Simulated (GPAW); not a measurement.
# How CdSe (Cadmoselite) absorbs and reflects light

Wanted: where CdSe (Cadmoselite) starts to absorb, how strongly, and its refractive index. The cell comes from an older database entry, whose edges can differ from later determinations, mostly by under a per cent.

Calculated with GPAW 26.7.0; DFT, PBE, plane-wave PAW (GPAW data sets), scalar-relativistic, RPA, optical limit.

This is a report of a sequence of runs, with most program output left out.

The database entry behind the starting cell differs from later determinations by our own check (inner coordinate of an old entry), so it need not match the best structure at ambient conditions.

**1. Set-up**

The structure is hexagonal, space group P6_3mc (No. 186). The conventional cell has a = 4.300 Å, b = 4.300 Å, c = 7.020 Å, α = 90.00°, β = 90.00°, γ = 120.00°. Nearest to Cd lie 4 Se at 2.61 to 2.70 Å. Nearest to Se lie 4 Cd at 2.61 to 2.70 Å. Farther neighbours and most contacts between anions are not listed.

Structure file:

```cif
data_structure
_symmetry_space_group_name_H-M 'P 1'
_symmetry_Int_Tables_number 1
_cell_length_a 4.3000
_cell_length_b 4.3000
_cell_length_c 7.0200
_cell_angle_alpha 90.000
_cell_angle_beta 90.000
_cell_angle_gamma 120.000
_cell_volume 112.41
loop_
_atom_site_label
_atom_site_type_symbol
_atom_site_fract_x
_atom_site_fract_y
_atom_site_fract_z
_atom_site_occupancy
Cd1 Cd 0.66667 0.33333 0.50000 1
Cd2 Cd 0.33333 0.66667 0.00000 1
Se3 Se 0.66667 0.33333 0.88500 1
Se4 Se 0.33333 0.66667 0.38500 1
```

**2. Ground state**

The self-consistent density comes first; it also tells whether there is a gap, which decides the occupations and the need for a Drude term.

This step: DFT, PBE, plane-wave PAW (GPAW data sets), scalar-relativistic, ground state (GPAW 26.7.0).

gs.py

```python
from ase import Atoms
from ase.dft.bandgap import bandgap
from gpaw import GPAW, PW, FermiDirac

atoms = Atoms(['Cd', 'Cd', 'Se', 'Se'],
              cell=[[4.300000000000, 0.000000000000, 0.000000000000],
                    [-2.150000000000, 3.723909236300, 0.000000000000],
                    [0.000000000000, 0.000000000000, 7.020000000000]],
              scaled_positions=[[0.666666666700, 0.333333333300, 0.500000000000],
                                [0.333333333300, 0.666666666700, 0.000000000000],
                                [0.666666666700, 0.333333333300, 0.885000000000],
                                [0.333333333300, 0.666666666700, 0.385000000000]],
              pbc=[True, True, True])
atoms.calc = GPAW(mode=PW(500), xc='PBE', kpts={'size': (6, 6, 3), 'gamma': True},
                  occupations=FermiDirac(0.05), maxiter=150, txt='gs.txt')
print('energy (eV)', atoms.get_potential_energy())
print('Fermi level (eV)', atoms.calc.get_fermi_level())
print('valence electrons', atoms.calc.get_number_of_electrons())
print('gap (eV)', bandgap(atoms.calc, output=None)[0])
print('direct gap (eV)', bandgap(atoms.calc, direct=True, output=None)[0])
atoms.calc.write('gs.gpw')
```

Launch:

```console
> OMP_NUM_THREADS=1 python gs.py
```

Run time: 17 s. Hardware: 1 thread of Arm Neoverse V2, shared host; peak memory 0.2 GiB.

This step gave:

```
energy                 : -11.29 eV
Fermi energy           : 4.007 eV
gap on the k-mesh      : 0.6955 eV
direct gap on the mesh : 0.6955 eV
electrons              : 36
```

There is a gap, 0.70 eV on this mesh (points off the mesh can give less), so no carriers' term is needed.

**3. Bands for the response**

At the fixed density, many empty bands are solved on the mesh of the response, since the spectrum sums over them.

This step: DFT, PBE, plane-wave PAW (GPAW data sets), scalar-relativistic, bands at fixed density (GPAW 26.7.0).

nscf.py

```python
from ase.dft.bandgap import bandgap
from gpaw import GPAW, FermiDirac

calc = GPAW('gs.gpw').fixed_density(kpts={'size': (9, 9, 4), 'gamma': True}, nbands=74, convergence={'bands': 68},
                                    occupations=FermiDirac(0.001), txt='nscf.txt')
print('gap (eV)', bandgap(calc, output=None)[0])
print('direct gap (eV)', bandgap(calc, direct=True, output=None)[0])
print('top band over the Fermi level (eV)', min(calc.get_eigenvalues(kpt=k)[67] for k in range(len(calc.get_ibz_k_points()))) - calc.get_fermi_level())
calc.write('full.gpw', mode='all')
```

Launch:

```console
> OMP_NUM_THREADS=1 python nscf.py
```

Run time: 5.3 min. Hardware: 1 thread; peak memory 0.37 GiB.

**4. Dielectric function, RPA**

Transitions between filled and empty bands, summed over the zone, give the optical response, so mesh, band count and broadening shape it.

The induced potential is part of this response.

This step: DFT, PBE, plane-wave PAW (GPAW data sets), scalar-relativistic, RPA, optical limit (GPAW 26.7.0).

df.py

```python
from gpaw.response.df import DielectricFunction

df = DielectricFunction('full.gpw', frequencies={'type': 'nonlinear', 'domega0': 0.03, 'omega2': 8},
                        ecut=50,
                        eta=0.15,
                        nbands=68,
                        txt='df.txt')
for direction in ['x', 'z']:
    df.get_dielectric_function(xc='RPA', direction=direction, filename=f'df_{direction}.csv')
```

Launch:

```console
> OMP_NUM_THREADS=1 python df.py
```

Run time: 31 s. Hardware: 1 thread; peak memory 0.48 GiB.

Read-outs, printed or worked out from the files:

- electronic dielectric constant ε∞, mean over x, y and z (by symmetry where fewer were run): 8.547

Some rows of df_x.csv (energy; Re and Im without local fields; Re and Im with them):

```text
0.000000, 9.270561, -0.000000, 8.489456, -0.000000
0.429336, 10.095457, 1.198154, 9.306609, 1.189987
0.878195, 5.662917, 2.178355, 4.841902, 2.177323
1.347938, 7.858269, 0.924946, 6.980627, 0.891642
1.840057, 7.019398, 2.263857, 6.103092, 2.199098
2.356191, 8.952178, 3.014843, 7.888466, 2.788878
2.898142, 7.313888, 3.460066, 6.186206, 3.209135
3.467895, 8.559975, 5.563636, 7.278124, 4.848470
4.067647, 6.536513, 5.881943, 5.256995, 5.120502
4.699832, 2.982798, 7.692743, 2.331811, 6.752174
5.367152, 3.395121, 4.690869, 2.036823, 3.737731
6.072622, 2.800508, 8.683198, 2.442291, 5.764264
6.819608, -0.327907, 6.801298, 0.413598, 4.836724
7.611886, -2.230811, 5.459381, -0.282631, 4.725760
8.453705, -2.041084, 2.729424, -1.367231, 2.833385
9.349861, -1.606314, 2.043938, -1.010137, 2.248591
10.305790, -0.824898, 1.495534, -0.502351, 1.436892
11.327680, -0.804969, 1.313432, -0.302535, 1.408792
12.422601, -0.265778, 0.769420, -0.186409, 0.830821
13.598673, 0.004594, 0.809760, 0.178398, 0.759003
```

The Im ε has structure finer than the step of the table below, so its rows give means over 0.25 eV, whole bins alone (the curve runs from 0 to 14.0 eV). Peaks (eV: height): E ∥ x 0.683: 4.95, 1.662: 2.61, 3.636: 6.20, 4.561: 7.67, 6.229: 6.63; E ∥ z 0.716: 5.21, 1.626: 4.58, 3.721: 8.17, 4.887: 9.85, 6.282: 7.35, 7.438: 5.37.

Sum at mesh points, not converged in k; values under the direct gap are tails of Lorentzian lines. Table of Im ε by photon energy; means over each step:

| photon energy (eV) | E ∥ x | E ∥ z |
| --- | --- | --- |
| 0.25 | 0.457 | 0.454 |
| 0.50 | 2.10 | 2.03 |
| 0.75 | 3.99 | 4.27 |
| 1.00 | 1.29 | 1.51 |
| 1.25 | 0.812 | 1.15 |
| 1.50 | 1.68 | 3.07 |
| 1.75 | 2.39 | 2.96 |
| 2.00 | 1.50 | 1.12 |
| 2.25 | 1.94 | 1.31 |
| 2.50 | 3.23 | 2.93 |
| 2.75 | 3.55 | 2.72 |
| 3.00 | 3.07 | 2.49 |
| 3.25 | 4.21 | 3.76 |
| 3.50 | 5.25 | 4.94 |
| 3.75 | 5.83 | 7.65 |
| 4.00 | 5.28 | 6.36 |
| 4.25 | 6.09 | 6.40 |
| 4.50 | 7.53 | 7.45 |
| 4.75 | 6.53 | 8.74 |
| 5.00 | 6.46 | 7.85 |
| 5.25 | 4.63 | 3.20 |
| 5.50 | 4.39 | 2.64 |
| 5.75 | 5.31 | 3.56 |
| 6.00 | 5.63 | 4.68 |
| 6.25 | 6.41 | 6.99 |
| 6.50 | 5.25 | 5.89 |
| 6.75 | 4.91 | 4.46 |
| 7.00 | 4.72 | 4.20 |
| 7.25 | 4.56 | 4.46 |
| 7.50 | 4.80 | 5.21 |
| 7.75 | 4.73 | 4.74 |
| 8.00 | 4.07 | 3.73 |
| 8.25 | 3.28 | 2.88 |
| 8.50 | 2.72 | 2.39 |
| 8.75 | 2.48 | 2.39 |
| 9.00 | 2.38 | 2.26 |
| 9.25 | 2.37 | 2.08 |
| 9.50 | 2.06 | 2.21 |
| 9.75 | 1.76 | 2.04 |
| 10.00 | 1.48 | 1.72 |
| 10.25 | 1.44 | 1.41 |
| 10.50 | 1.36 | 1.07 |
| 10.75 | 1.29 | 1.01 |
| 11.00 | 1.31 | 1.19 |
| 11.25 | 1.39 | 1.23 |
| 11.50 | 1.30 | 1.29 |
| 11.75 | 1.08 | 1.05 |
| 12.00 | 0.920 | 0.902 |
| 12.25 | 0.898 | 0.883 |
| 12.50 | 0.803 | 0.760 |
| 12.75 | 0.762 | 0.778 |
| 13.00 | 0.740 | 0.789 |
| 13.25 | 0.699 | 0.733 |
| 13.50 | 0.745 | 0.722 |
| 13.75 | 0.763 | 0.815 |

The reflectivity at normal incidence has structure finer than the step of the table below, so its rows give means over 0.5 eV, whole bins alone (the curve runs from 0 to 14.0 eV). Peaks (eV: height): E ∥ x 3.59: 28.3, 4.61: 31.8, 5.12: 31.9, 6.33: 33.1, 8.03: 38.4, 9.82: 35.2, 11.79: 28.3; E ∥ z 0.65: 28.5, 3.68: 32.6, 5.08: 45.0, 6.44: 35.0, 8.09: 39.8, 10.31: 36.5, 11.71: 26.2.

Sum at mesh points, not converged in k. Table of reflectivity at normal incidence by photon energy; means over each step:

| photon energy (eV) | E ∥ x (%) | E ∥ z (%) |
| --- | --- | --- |
| 0.5 | 26.2 | 26.8 |
| 1.0 | 18.0 | 19.0 |
| 1.5 | 21.5 | 23.0 |
| 2.0 | 20.3 | 17.6 |
| 2.5 | 23.7 | 22.5 |
| 3.0 | 23.3 | 23.0 |
| 3.5 | 26.8 | 28.6 |
| 4.0 | 25.8 | 28.4 |
| 4.5 | 30.5 | 30.8 |
| 5.0 | 29.3 | 40.5 |
| 5.5 | 22.4 | 17.4 |
| 6.0 | 27.4 | 23.4 |
| 6.5 | 30.6 | 33.1 |
| 7.0 | 28.7 | 26.3 |
| 7.5 | 30.5 | 31.4 |
| 8.0 | 36.9 | 38.6 |
| 8.5 | 35.7 | 33.8 |
| 9.0 | 31.3 | 30.0 |
| 9.5 | 33.9 | 28.5 |
| 10.0 | 31.8 | 33.6 |
| 10.5 | 26.9 | 31.9 |
| 11.0 | 22.3 | 19.7 |
| 11.5 | 25.8 | 22.1 |
| 12.0 | 25.2 | 22.0 |
| 12.5 | 21.4 | 17.8 |
| 13.0 | 16.8 | 13.6 |
| 13.5 | 12.6 | 10.1 |

The loss function −Im 1/ε at q → 0 has structure finer than the step of the table below, so its rows give means over 0.5 eV, whole bins alone (the curve runs from 0 to 14.0 eV). Peaks (eV: height): E ∥ x 13.17: 1.42; E ∥ z 5.32: 0.397, 10.74: 0.958, 12.50: 1.36.

Sum at mesh points, not converged in k; values under the direct gap are tails of Lorentzian lines. The loss function −Im 1/ε at q → 0 by energy loss; means over each step:

| energy loss (eV) | E ∥ x | E ∥ z |
| --- | --- | --- |
| 0.5 | 0.0285 | 0.0261 |
| 1.0 | 0.0487 | 0.0505 |
| 1.5 | 0.0313 | 0.0520 |
| 2.0 | 0.0373 | 0.0434 |
| 2.5 | 0.0491 | 0.0451 |
| 3.0 | 0.0585 | 0.0463 |
| 3.5 | 0.0717 | 0.0549 |
| 4.0 | 0.0935 | 0.0975 |
| 4.5 | 0.105 | 0.0985 |
| 5.0 | 0.151 | 0.145 |
| 5.5 | 0.174 | 0.268 |
| 6.0 | 0.149 | 0.137 |
| 6.5 | 0.184 | 0.173 |
| 7.0 | 0.213 | 0.235 |
| 7.5 | 0.210 | 0.194 |
| 8.0 | 0.224 | 0.231 |
| 8.5 | 0.306 | 0.346 |
| 9.0 | 0.370 | 0.406 |
| 9.5 | 0.397 | 0.427 |
| 10.0 | 0.540 | 0.465 |
| 10.5 | 0.664 | 0.729 |
| 11.0 | 0.736 | 0.859 |
| 11.5 | 0.715 | 0.781 |
| 12.0 | 0.979 | 1.05 |
| 12.5 | 1.20 | 1.26 |
| 13.0 | 1.36 | 1.25 |
| 13.5 | 1.29 | 1.18 |

The Im ε, E ∥ x has structure finer than the step of the table below, so its rows give means over 0.5 eV, whole bins alone (the curve runs from 0 to 14.0 eV). Peaks (eV: height): without local fields 0.68: 4.96, 1.66: 2.68, 3.64: 7.02, 4.52: 8.92, 6.18: 9.39; with local fields 0.68: 4.95, 1.66: 2.61, 3.64: 6.20, 4.56: 7.67, 6.23: 6.63.

Sum at mesh points, not converged in k; values under the direct gap are tails of Lorentzian lines. The Im ε, E ∥ x by photon energy; means over each step:

| photon energy (eV) | without local fields | with local fields |
| --- | --- | --- |
| 0.5 | 2.39 | 2.38 |
| 1.0 | 1.67 | 1.67 |
| 1.5 | 1.74 | 1.68 |
| 2.0 | 1.77 | 1.69 |
| 2.5 | 3.32 | 3.09 |
| 3.0 | 3.78 | 3.43 |
| 3.5 | 5.95 | 5.25 |
| 4.0 | 6.24 | 5.44 |
| 4.5 | 8.36 | 7.14 |
| 5.0 | 7.06 | 6.09 |
| 5.5 | 5.88 | 4.47 |
| 6.0 | 8.40 | 5.80 |
| 6.5 | 7.33 | 5.46 |
| 7.0 | 6.50 | 4.69 |
| 7.5 | 5.86 | 4.75 |
| 8.0 | 3.93 | 4.06 |
| 8.5 | 2.75 | 2.78 |
| 9.0 | 2.49 | 2.42 |
| 9.5 | 1.92 | 2.07 |
| 10.0 | 1.50 | 1.52 |
| 10.5 | 1.43 | 1.36 |
| 11.0 | 1.41 | 1.32 |
| 11.5 | 1.12 | 1.28 |
| 12.0 | 0.832 | 0.941 |
| 12.5 | 0.795 | 0.816 |
| 13.0 | 0.799 | 0.734 |
| 13.5 | 0.809 | 0.737 |

Optical constants at common wavelengths, from n + ik = √ε:

| wavelength (nm) | n x | k x | R (%) x | 1/α x | n z | k z | R (%) z | 1/α z |
| --- | --- | --- | --- | --- | --- | --- | --- | --- |
| 1550 | 2.35 | 0.745 | 20.2 | 166 nm | 2.43 | 0.809 | 21.7 | 153 nm |
| 1064 | 2.49 | 0.157 | 18.4 | 539 nm | 2.56 | 0.196 | 19.5 | 432 nm |
| 633 | 2.49 | 0.314 | 18.9 | 160 nm | 2.34 | 0.247 | 16.6 | 204 nm |
| 532 | 2.85 | 0.445 | 24.1 | 95 nm | 2.76 | 0.292 | 22.4 | 145 nm |
| 405 | 2.74 | 0.552 | 23.3 | 58 nm | 2.83 | 0.465 | 23.9 | 69 nm |
| 365 | 2.77 | 0.814 | 25.5 | 36 nm | 2.88 | 0.663 | 25.7 | 44 nm |
| 248 | 2.17 | 1.523 | 29.9 | 13 nm | 1.81 | 2.241 | 44.0 | 8.8 nm |

Below the direct gap, k and the depth come from the tails of the Lorentzian lines, not from transitions.

Rows near the edge hang on the gap, which this functional as a rule makes too small, and phonon-assisted absorption is left out.

**5. What came out**

```yaml
electronic_dielectric_constant_eps_infinity_mean_over_x_y_and_z_by_symmetry_where_fewer_were_run_rpa: 8.55
```

In words: At this level (PBE, RPA) CdSe has a mean ε∞ = 8.55 and n = 2.35 at 1550 nm (E ∥ x). On the mesh the gap is 0.70 eV and the least direct gap 0.70 eV. Local fields change the static value along x from 9.27 to 8.49 (-8 %). The static values by axis are 8.49 (x), 8.66 (z). Excitons and phonon-assisted transitions are missing; PBE gaps are as a rule too small, which pulls the onset down and ε∞ up. In this version of GPAW the matrix elements of the optical limit are incomplete, which can lower ε − 1 by up to a tenth where first-row anions or d states rule, and shift it by more in d metals. The sum runs over mesh points 0.22 Å⁻¹ apart with no interpolation, so peaks are partly noise of the mesh; over so small a direct gap single mesh points weigh heavily, so ε∞, n and their changes from run to run can be far off.

[Machine, clock and banner lines and Python warnings are left out of the logs.]

[Logs are printed without paths, hosts, clocks, repeated set-up lines and the standing remarks that a program may print on its own settings, such as how far it seeks lower states.]

[Hosts, paths, dates, database ids (printed as entryN), source tags and the programs' standing remarks are cut or masked in the printed files.]
